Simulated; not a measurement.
## AlN (F-43m): free strain along [-110] against strain, fitted and tested on a withheld row

System: AlN (F-43m), 1 N and 1 Al in the cell. From the study “AlN (F-43m) under uniaxial strain along [110]”.

Method: DFT LDA, scalar-relativistic, plane waves, PAW; PAW set soft_1. Settings shared by all rows: cutoff 420 eV. The PAW files were made for PBE; the program adapts parts of them to the functional of the run, but their partial waves stay those of PBE, an approximation that was not tested in this session. Only the zone centre was solved, so an instability at another wavevector cannot show here.

Stress is positive in compression; energies are extrapolated to zero smearing, and E0 is that at rest; the edges not held and the atoms are relaxed in each cell.

Computed values, one withheld:

```csv
strain (%),free strain along [-110] (%)
-4,-0.503
-3,-0.388
-2,-0.266
-1,?
0,0.000
1,0.145
2,0.298
3,0.459
4,0.628
```

**Question.** Choose a law, fit it, and give the withheld free strain along [-110] (strain = -1 %).

**Law.** A free edge answers a strain in proportion at first, so a cubic holds the ratio and its change. In symbols, y = c0 + c1 x + c2 x² + c3 x³, both in %, with free strain along [-110] in %.

**Fit.** Least squares on 8 rows gives c0 = 2.7407e-4, c1 = 0.14087, c2 = 0.0038966 and c3 = 3.1469e-5.

```csv
strain (%),computed,fit,computed − fit
-4,-0.503,-0.5029,-0.0001
-3,-0.388,-0.3881,0.0001
-2,-0.266,-0.2661,0.0001
0,0.000,0.0003,-0.0003
1,0.145,0.1451,-0.0001
2,0.298,0.2979,0.0001
3,0.459,0.4588,0.0002
4,0.628,0.6281,-0.0001
```

At zero strain the ratio is −c1 = -0.141, the Poisson ratio for this pair of directions.

**Prediction.** At strain = -1 % the law predicts -0.1367 %. The computed value is -0.136 %, within one unit of its last digit of the prediction. The row lies between fitted rows, so this is an interpolation. The miss is of the size of the rounding of the printed values.

Wall times in the study that this comes from, which may hold more runs than are used here (LDA, AlN, 2 atoms, cutoff 420 eV), all on 4 threads of Arm Neoverse V2, shared host:

| run | k-mesh | runs | wall time |
| --- | --- | --- | --- |
| cell relaxation | 10×10×10 | 1 | 1.2 s |
| cell relaxation | 12×12×12 | 9 | 1.5 to 9.4 s each |
| DFPT phonons | 12×12×12 | 9 | 4.6 to 6.6 s each |

[Logs are printed without paths, hosts, clocks, repeated set-up lines and the standing remarks that a program may print on its own settings, such as how far it seeks lower states.]

[Hosts, paths, dates, database ids (printed as entryN), source tags and the programs' standing remarks are cut or masked in the printed files.]
